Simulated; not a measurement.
## HfN (Fm-3m): mode 4 T1u against volume, fitted and tested on a withheld row

The database entry behind the starting cell differs from later determinations by our own check (about 0.3 % short), so it need not match the best structure at ambient conditions.

System: HfN (Fm-3m), 1 N and 1 Hf in the cell. From the study “HfN (Fm-3m): zone-centre modes under pressure”.

Method: DFT LDA, scalar-relativistic, plane waves, PAW; PAW set soft_1. Settings shared by all rows: cutoff 420 eV. These are harmonic frequencies at zero temperature: anharmonic shifts, linewidths and thermal expansion are left out. Spin-orbit coupling is left out, which can matter for the heavy elements here. The runs are without spin polarisation, although the cell has an odd electron count. The PAW files were made for PBE; the program adapts parts of them to the functional of the run, but their partial waves stay those of PBE, an approximation that was not tested in this session. Only the zone centre was solved, so an instability at another wavevector cannot show here.

Each mode is tracked from rest by its pattern, and modes that stay within 0.3 cm⁻¹ of each other stand once; shape and atoms are relaxed in each cell where symmetry leaves them free; all runs use 16×16×16 k points and Methfessel-Paxton smearing of 0.2 eV.

Computed values, one withheld:

| volume (Å³/atom) | mode 4 T1u (cm⁻¹) |
| --- | --- |
| 10.035 | ? |
| 10.258 | 596.4 |
| 10.481 | 575.2 |
| 10.704 | 554.5 |
| 10.927 | 534.3 |
| 11.039 | 524.4 |
| 11.15 | 514.6 |
| 11.373 | 495.4 |
| 11.596 | 476.6 |
| 11.819 | 458.2 |

Fit the rows given and predict the mode 4 T1u at volume = 10.035 Å³/atom.

**Law.** A mode obeys ln ω = const − γ ln V where its Grüneisen parameter γ is constant; over this range γ drifts, so a cubic in u = ln(V/11.039) is fitted. In symbols, ln ω = c0 + c1 u + c2 u² + c3 u³, with mode 4 T1u in cm⁻¹.

**Fit.** Least squares on 9 rows gives c0 = 6.2622, c1 = -1.8588, c2 = -1.582 and c3 = -2.0028.

| volume (Å³/atom) | ln ω | computed | fit | computed − fit |
| --- | --- | --- | --- | --- |
| 10.258 | 6.3909 | 596.4 | 596.37 | 0.03 |
| 10.481 | 6.3547 | 575.2 | 575.16 | 0.04 |
| 10.704 | 6.3181 | 554.5 | 554.48 | 0.02 |
| 10.927 | 6.2810 | 534.3 | 534.32 | -0.02 |
| 11.039 | 6.2623 | 524.4 | 524.37 | 0.03 |
| 11.15 | 6.2434 | 514.6 | 514.63 | -0.03 |
| 11.373 | 6.2054 | 495.4 | 495.38 | 0.02 |
| 11.596 | 6.1667 | 476.6 | 476.58 | 0.02 |
| 11.819 | 6.1273 | 458.2 | 458.19 | 0.01 |

At u = 0 the slope gives γ = −c1 = 1.86, and γ changes by −2 c2 = 3.16 per unit of ln V.

**Prediction.** At volume = 10.035 Å³/atom, the fit gives ln ω = 6.4268, so the law predicts 618.19 cm⁻¹. The computed value is 618.3 cm⁻¹, 0.11 above the prediction (under 0.1 % of it). The row lies beyond the fitted rows, so this is an extrapolation.

Wall times in the study that this comes from, which may hold more runs than are used here (LDA, HfN, 2 atoms, cutoff 420 eV), all on 4 threads of AMD EPYC 7B13 (Zen 3), shared host:

| run | k-mesh | runs | wall time |
| --- | --- | --- | --- |
| cell relaxation | 8×8×8 | 1 | 1.7 s |
| cell relaxation | 16×16×16 | 2 | 4.3 to 5 s each |
| DFPT phonons | 16×16×16 | 10 | 14 to 17 s each |
| SCF | 16×16×16 | 9 | 1.3 to 1.8 s each |

[Hosts, paths, dates, database ids (printed as entryN), source tags and the programs' standing remarks are cut or masked in the printed files.]
